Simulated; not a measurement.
# TlS (Pm-3m): phonons and vibrational spectra

Wanted: phonon frequencies of TlS (Pm-3m) and what follows from them.

Main program and level: unnamed code; DFT LDA, scalar-relativistic, plane waves, norm-conserving pseudopotentials.

Most raw output is cut from this account.

### 1. Starting point

Symmetry: Pm-3m, No. 221, cubic system. The conventional cell has a = 3.596 Å, b = 3.596 Å, c = 3.596 Å, α = 90.00°, β = 90.00°, γ = 90.00°. Tl has 8 S at 3.11 Å nearest. Nearest to S lie 8 Tl at 3.11 Å. Farther neighbours and most contacts between anions are not listed.

### 2. Relaxation, k-mesh 10×10×10

The cell and atoms are relaxed, since residual forces and stress would shift the frequencies.

File input.yaml:

```yaml
crystal:
  lattice:
    - [3.595635, 0.0, 0.0]
    - [0.0, 3.595635, 0.0]
    - [0.0, 0.0, 3.595635]
  atoms:
    - { symbol: Tl, position: [0.5, 0.5, 0.5] }
    - { symbol: S, position: [0.0, 0.0, 0.0] }
kpoints:
  mp_grid: { grid: [10, 10, 10] }
hamiltonian:
  xc: lda
  pseudopotentials: { kind: nc }
scf:
  occupations: { method: gaussian, width: 0.1 }
output:
  forces: true
  stress: true
  eigenvalues: true
relax:
  adjacent_minimum: "off"
  f_tol: 0.005
  max_steps: 80
  cell: { stress_tol: 0.05 }
```

On the command line:

```console
$ dft run input.yaml --threads 4 --pin off --max-ram 7168MiB --backend cpu --events-out ev --progress --plain --runs-dir out
```

It took 6.6 s on 4 threads of Arm Neoverse V2, shared host; peak memory 0.38 GiB; 25 s of CPU time.

This run has no spin polarisation although its electron count is odd.

Relaxation path:

| step | energy less that of the first step (eV) | largest force component (eV/Å) | pressure (GPa) | volume (Å³) |
| --- | --- | --- | --- | --- |
| 1 | 0.0000 | 0.0000 | -5.08 | 46.49 |
| 2 | -0.0801 | 0.0000 | 0.88 | 41.38 |
| 3 | -0.0814 | 0.0000 | -0.22 | 42.06 |
| 4 | -0.0815 | 0.0000 | -0.01 | 41.92 |
| 5* | -0.0811 | 0.0000 | -0.02 | 41.92 |

Relaxation steps marked * repeat the geometry before them on a plane-wave basis chosen anew for their cell, so energy and pressure can jump there.

Forces are held to the 48 operations that the run works with; a distortion that breaks them can't arise in this run.

| conventional cell, symmetrised | before | after | change |
| --- | --- | --- | --- |
| a (Å) | 3.596 | 3.474 | -3.4 % |
| b (Å) | 3.596 | 3.474 | -3.4 % |
| c (Å) | 3.596 | 3.474 | -3.4 % |
| volume (Å³/atom) | 23.24 | 20.96 | -9.8 % |

Final coordinates:

```cif
data_structure
_symmetry_space_group_name_H-M 'P 1'
_symmetry_Int_Tables_number 1
_cell_length_a 3.4739
_cell_length_b 3.4739
_cell_length_c 3.4739
_cell_angle_alpha 90.000
_cell_angle_beta 90.000
_cell_angle_gamma 90.000
_cell_volume 41.92
loop_
_atom_site_label
_atom_site_type_symbol
_atom_site_fract_x
_atom_site_fract_y
_atom_site_fract_z
_atom_site_occupancy
Tl1 Tl 0.50000 0.50000 0.50000 1
S2 S 0.00000 0.00000 0.00000 1
```

This step gave:

```yaml
pressure: -0.02002 GPa
volume_per_atom: 20.96 Å³
gap_on_the_k_mesh: 0 eV
```

In this step the volume went from 23.24 to 20.96 Å³/atom.

### 3. Bringing the structure to rest, k-mesh 12×12×12

The relaxation is repeated from its end, on the mesh and smearing that suit the cell and gap now reached.

input.yaml, the sections that differ from step 2:

```yaml
crystal:
  lattice:
    - [3.4739217379, 0.0, 0.0]
    - [0.0, 3.4739217379, 0.0]
    - [0.0, 0.0, 3.4739217379]
  atoms:
    - { symbol: Tl, position: [0.5, 0.5, 0.5] }
    - { symbol: S, position: [0.0, 0.0, 0.0] }
kpoints:
  mp_grid: { grid: [12, 12, 12] }
# hamiltonian, scf, output, relax: as in step 2
```

The job ended after 6.7 s (4 threads; peak memory 0.39 GiB).

Little changed from the start: no atom moved by 0.005 Å and no cell edge by 0.1 %.

This step gave:

```
pressure        : 1.12e-4 GPa
volume per atom : 21.00 Å³
```

In this step the volume went from 20.96 to 21.00 Å³/atom.

### 4. Relaxing to small forces for the phonons

Phonons need a cell at rest on their own settings, so the relaxation is repeated with tight tolerances on forces and stress on the k mesh and occupations of the first response run.

input.yaml, the sections that differ from step 3:

```yaml
crystal:
  lattice:
    - [3.4758705248, 0.0, 0.0]
    - [0.0, 3.4758705248, 0.0]
    - [0.0, 0.0, 3.4758705248]
  atoms:
    - { symbol: Tl, position: [0.5, 0.5, 0.5] }
    - { symbol: S, position: [0.0, 0.0, 0.0] }
scf:
  occupations: { method: methfessel_paxton, width: 0.15 }
relax:
  adjacent_minimum: "off"
  f_tol: 0.001
  max_steps: 60
  cell: { stress_tol: 0.01 }
# kpoints, hamiltonian, output: as in step 3
```

Elapsed: 5.4 s, on 4 threads; peak memory 0.4 GiB.

Little changed from the start: no atom moved by 0.005 Å and no cell edge by 0.1 %.

Numbers from this step:

```yaml
pressure: 0.008164 GPa
volume_per_atom: 20.99 Å³
```

The forces vanish by symmetry and the pressure is 0.008 GPa, within the tolerances set. The cell now holds 20.99 Å³/atom.

### 5. Modes at Γ

The zone centre comes first: it holds the modes that light can see, as far as symmetry allows. No field response is asked, since the mesh shows no gap.

input.yaml, the sections that differ from step 4:

```yaml
crystal:
  lattice:
    - [3.4754270831, 0.0, 0.0]
    - [0.0, 3.4754270831, 0.0]
    - [0.0, 0.0, 3.4754270831]
  atoms:
    - { symbol: Tl, position: [0.5, 0.5, 0.5] }
    - { symbol: S, position: [0.0, 0.0, 0.0] }
output:
  eigenvalues: true
phonons:
  method: dfpt
# kpoints, hamiltonian, scf: as in step 4
# relax: removed
```

Wall time 17 s (4 threads); peak memory 0.94 GiB; 63 s of CPU time.

Numbers from this step:

```yaml
sum_rule_residual_before_enforcement: 2.22e-5 eV/Å²
point_group: m-3m
highest_optical_mode_at_the_zone_centre_no_lo_to_term: 64.47 cm⁻¹
lowest_optical_zone_centre_mode: 64.47 cm⁻¹
```

Patterns of degenerate modes are one choice out of their space. Modes at Γ, with each element's share of the kinetic energy:

| mode | frequency (cm⁻¹) | symmetry | Tl % | S % |
| --- | --- | --- | --- | --- |
| 1 | 0.0 | acoustic | 86 | 14 |
| 2 | 0.0 | acoustic | 86 | 14 |
| 3 | 0.0 | acoustic | 86 | 14 |
| 4 | 64.5 | T1u | 14 | 86 |
| 5 | 64.5 | T1u | 14 | 86 |
| 6 | 64.5 | T1u | 14 | 86 |

Displacements in mode 5 (64.5 cm⁻¹), the largest set to 1:
```
Tl1  0.00  0.00 -0.16
S2   0.00  0.00  1.00
```

Before it was imposed, the acoustic sum rule was missed by 2.2e-5 eV/Å². Small misses are needed for a sound result but don't prove that mesh and cutoff are converged. The lowest optical mode is real, 64.5 cm⁻¹.

### 6. Response at finite wavevector

Stability and thermal properties need the whole zone. Linear response on a 4×4×4 q mesh gives force constants as far as a supercell of that size would.

input.yaml: that of step 5 with these lines changed.

```diff
@@ -19 +19,8 @@
   method: dfpt
+  qmesh: [4, 4, 4]
+  temperatures: { t_max: 1000, t_step: 50 }
+  qpath:
+    path:
+      - [[0.0, 0.0, 0.0], [0.0, 0.5, 0.0], [0.5, 0.5, 0.0], [0.0, 0.0, 0.0], [0.5, 0.5, 0.5], [0.0, 0.5, 0.0]]
+      - [[0.5, 0.5, 0.5], [0.5, 0.5, 0.0]]
+    npoints: 10
```

Wall time 5.9 min (4 threads); peak memory 3.1 GiB; 23 min of CPU time.

Numbers from this step:

```
sum-rule residual before enforcement                    : 7.16e-5 eV/Å²
lowest frequency on the path                            : -129.8 cm⁻¹
highest frequency on the path or at a solved wavevector : 195.8 cm⁻¹
lowest mode on the q mesh (acoustic modes at Γ apart)   : -129.8 cm⁻¹
```

Frequencies (cm⁻¹) solved at each irreducible wavevector; negative means imaginary. Frequencies by wavevector, by row:

| q in reciprocal lattice units | star | mode 1 | mode 2 | mode 3 | mode 4 | mode 5 | mode 6 |
| --- | --- | --- | --- | --- | --- | --- | --- |
| 0 0 0 | 1 | 0 | 0 | 0 | 64.5 | 64.5 | 64.5 |
| 0 0 0.25 | 6 | -52.2 | -52.2 | 24.4 | 24.4 | 64.5 | 142 |
| 0 0 -0.5 | 3 | -50.2 | -50.2 | 25.6 | 25.6 | 89.5 | 147.3 |
| 0 0.25 0.25 | 12 | -104.8 | 20.3 | 48.5 | 67.6 | 118 | 156.6 |
| 0 0.25 -0.5 | 12 | -109 | 18 | 49.3 | 79.6 | 145.8 | 163.5 |
| 0 -0.5 -0.5 | 3 | -129.8 | -12.3 | 65.8 | 65.8 | 195.8 | 195.8 |
| 0.25 0.25 0.25 | 8 | 51.9 | 51.9 | 62.8 | 114.1 | 148.2 | 148.2 |
| 0.25 0.25 -0.5 | 12 | 46.1 | 55.8 | 75.1 | 131.1 | 133.1 | 167.4 |
| 0.25 -0.5 -0.5 | 6 | 52.4 | 69 | 69 | 134.1 | 183 | 183 |
| -0.5 -0.5 -0.5 | 1 | 72.4 | 72.4 | 72.4 | 183.8 | 183.8 | 183.8 |

Interpolated from a 4×4×4 q mesh. The phonon branches at the labelled points (cm⁻¹):

| point | branch 1 | branch 2 | branch 3 | branch 4 | branch 5 | branch 6 |
| --- | --- | --- | --- | --- | --- | --- |
| Γ | 0 | 0 | 0 | 64 | 64 | 64 |
| halfway | -52 | -52 | 24 | 24 | 64 | 142 |
| X | -50 | -50 | 26 | 26 | 89 | 147 |
| halfway | -109 | 18 | 49 | 80 | 146 | 164 |
| M | -130 | -12 | 66 | 66 | 196 | 196 |
| halfway | -105 | 20 | 48 | 68 | 118 | 157 |
| Γ | 0 | 0 | 0 | 64 | 64 | 64 |
| halfway | 52 | 52 | 63 | 114 | 148 | 148 |
| R | 72 | 72 | 72 | 184 | 184 | 184 |
| halfway | 46 | 56 | 75 | 131 | 133 | 167 |
| X | -50 | -50 | 26 | 26 | 89 | 147 |
| jump to R | 72 | 72 | 72 | 184 | 184 | 184 |
| halfway | 52 | 69 | 69 | 134 | 183 | 183 |
| M | -130 | -12 | 66 | 66 | 196 | 196 |

Tetrahedra on a 20×20×20 mesh, mean over bins of 5 cm-1. Interpolated from a 4×4×4 q mesh. The phonon density of states by wavenumber; read off at these points:

| wavenumber (cm⁻¹) | phonon density of states (1/cm⁻¹/cell) |
| --- | --- |
| -132 | 0 |
| -122 | 0.0035 |
| -112 | 0.0048 |
| -108 | 0.00511 |
| -98 | 0.00581 |
| -88 | 0.00583 |
| -78 | 0.00575 |
| -72 | 0.00578 |
| -62 | 0.007 |
| -52 | 0.00672 |
| -42 | 0.00546 |
| -32 | 0.00425 |
| -28 | 0.00398 |
| -18 | 0.00373 |
| -8 | 0.00442 |
| 2 | 0.00512 |
| 12 | 0.00889 |
| 18 | 0.0150 |
| 28 | 0.0518 |
| 38 | 0.0386 |
| 48 | 0.0463 |
| 52 | 0.0475 |
| 62 | 0.0518 |
| 68 | 0.0745 |
| 72 | 0.0743 |
| 82 | 0.0229 |
| 92 | 0.0104 |
| 98 | 0.00981 |
| 108 | 0.00972 |
| 118 | 0.0102 |
| 128 | 0.0110 |
| 138 | 0.0139 |
| 142 | 0.0149 |
| 152 | 0.0356 |
| 162 | 0.0325 |
| 172 | 0.0368 |
| 178 | 0.0395 |
| 188 | 0.0109 |
| 198 | 5.0e-5 |

The partial phonon density of states has structure finer than the step of the table below, so its rows give means over 10 cm⁻¹, whole bins alone (the curve runs from -139 to 211 cm⁻¹). Peaks (cm⁻¹: height): S -95.3: 0.00819, -62.3: 0.0112, 72.1: 0.012, 96.3: 0.0163, 122.7: 0.0226, 153.6: 0.0419, 171.2: 0.0400; Tl 25.8: 0.0534, 41.2: 0.0425, 69.9: 0.0815.

Phonopy on the run's constants, 17x17x17 mesh, Gaussian sigma 2.5 cm-1. Interpolated from a 4×4×4 q mesh. Partial phonon density of states against wavenumber; means over each step; values in 1/cm⁻¹/cell:

| wavenumber (cm⁻¹) | S | Tl |
| --- | --- | --- |
| -130 | 0.00122 | 0 |
| -120 | 0.00394 | 1.3e-6 |
| -110 | 0.00650 | 1.0e-5 |
| -100 | 0.00493 | 1.1e-5 |
| -90 | 0.00435 | 6.9e-6 |
| -80 | 0.00708 | 9.7e-6 |
| -70 | 0.00722 | 1.4e-5 |
| -60 | 0.00914 | 2.8e-5 |
| -50 | 0.00643 | 3.8e-5 |
| -40 | 0.00582 | 1.2e-4 |
| -30 | 0.00369 | 2.1e-4 |
| -20 | 0.00310 | 5.7e-4 |
| -10 | 0.00170 | 0.00123 |
| 0 | 4.7e-4 | 9.0e-4 |
| 10 | 7.8e-4 | 0.00528 |
| 20 | 9.7e-4 | 0.0274 |
| 30 | 0.00190 | 0.0448 |
| 40 | 0.00286 | 0.0361 |
| 50 | 0.00434 | 0.0374 |
| 60 | 0.00744 | 0.0453 |
| 70 | 0.0102 | 0.0675 |
| 80 | 0.00816 | 0.0259 |
| 90 | 0.00600 | 0.00471 |
| 100 | 0.0109 | 3.5e-4 |
| 110 | 0.00321 | 7.6e-5 |
| 120 | 0.0147 | 1.3e-4 |
| 130 | 0.0134 | 1.3e-4 |
| 140 | 0.0108 | 1.3e-4 |
| 150 | 0.0302 | 2.5e-4 |
| 160 | 0.0312 | 3.8e-4 |
| 170 | 0.0356 | 4.3e-4 |
| 180 | 0.0319 | 3.8e-4 |
| 190 | 0.00905 | 1.4e-4 |
| 200 | 6.0e-4 | 8.8e-6 |

Second derivatives of the energy by pair, one row for each kind of neighbour of each atom listed. Each entry sums the pair over the periodic images of the supercell that the q mesh stands for, and in a polar crystal it holds the long-range dipole part too. Force constants by pair, by row:

| atom | neighbour | distance (Å) | third of the trace (eV/Å²) | along the pair's line (eV/Å²) |
| --- | --- | --- | --- | --- |
| Tl1 | itself | 0 | 2.385 | – |
| Tl1 | S | 3.01 | -0.0452 | -0.3059 |
| Tl1 | Tl | 3.475 | -0.2311 | -1.007 |
| Tl1 | Tl | 4.915 | -0.0146 | -0.1203 |
| Tl1 | S | 5.763 | 0.0053 | 0.0369 |
| Tl1 | Tl | 6.02 | -0.0518 | -0.1721 |
| Tl1 | Tl | 6.951 | -0.0192 | -0.0523 |
| S2 | itself | 0 | 1.77 | – |
| S2 | Tl | 3.01 | -0.0452 | -0.3059 |
| S2 | S | 3.475 | -0.3394 | -1.105 |
| S2 | S | 4.915 | 0.0569 | 0.2027 |
| S2 | Tl | 5.763 | 0.0053 | 0.0369 |
| S2 | S | 6.02 | 0.0219 | 0.0937 |
| S2 | S | 6.951 | -0.0808 | -0.4481 |

Symmetry leaves 10 wavevectors to solve. The lowest mode among them, the acoustic zeros apart, lies at q = (0, -0.5, -0.5) and is imaginary, 129.8i cm⁻¹, so the energy falls along it.

### 7. Outcome

```
space group after relaxation (within 0.01 Å)            : Pm-3m
volume per atom                                         : 21.0 Å³
electronic character                                    : no gap on this mesh
highest optical mode at the zone centre (no LO-TO term) : 64.5 cm⁻¹
lowest optical zone-centre mode                         : 64.5 cm⁻¹
lowest mode on the q mesh (acoustic modes at Γ apart)   : -130 cm⁻¹
highest frequency on the path or at a solved wavevector : 196 cm⁻¹
imaginary modes on the 4×4×4 q mesh                     : yes
```

Modes are clearly imaginary (beyond 10i cm⁻¹) at 5 of the 10 irreducible wavevectors, most at q = (0, -0.5, -0.5) (129.8i cm⁻¹), so this structure is not a minimum of the energy. The optical modes at Γ form one degenerate level at 64 cm⁻¹. The highest mode in this list at Γ, 64.5 cm⁻¹, is mostly motion of S (86 % of the kinetic energy). With no gap, or one that is small against the smearing, the frequencies hang on the k mesh and the smearing, most of all near Kohn anomalies. The phonon runs are without spin polarisation, although the cell has an odd electron count. Spin-orbit coupling is left out, which can matter for the heavy elements here. A phonon run warned that its eigensolver left some bands unconverged in a pass. These are harmonic frequencies at zero temperature: anharmonic shifts, linewidths and thermal expansion are left out.

[Logs are printed without paths, hosts, clocks, repeated set-up lines and the standing remarks that a program may print on its own settings, such as how far it seeks lower states.]

[Hosts, paths, dates, database ids (printed as entryN), source tags and the programs' standing remarks are cut or masked in the printed files.]
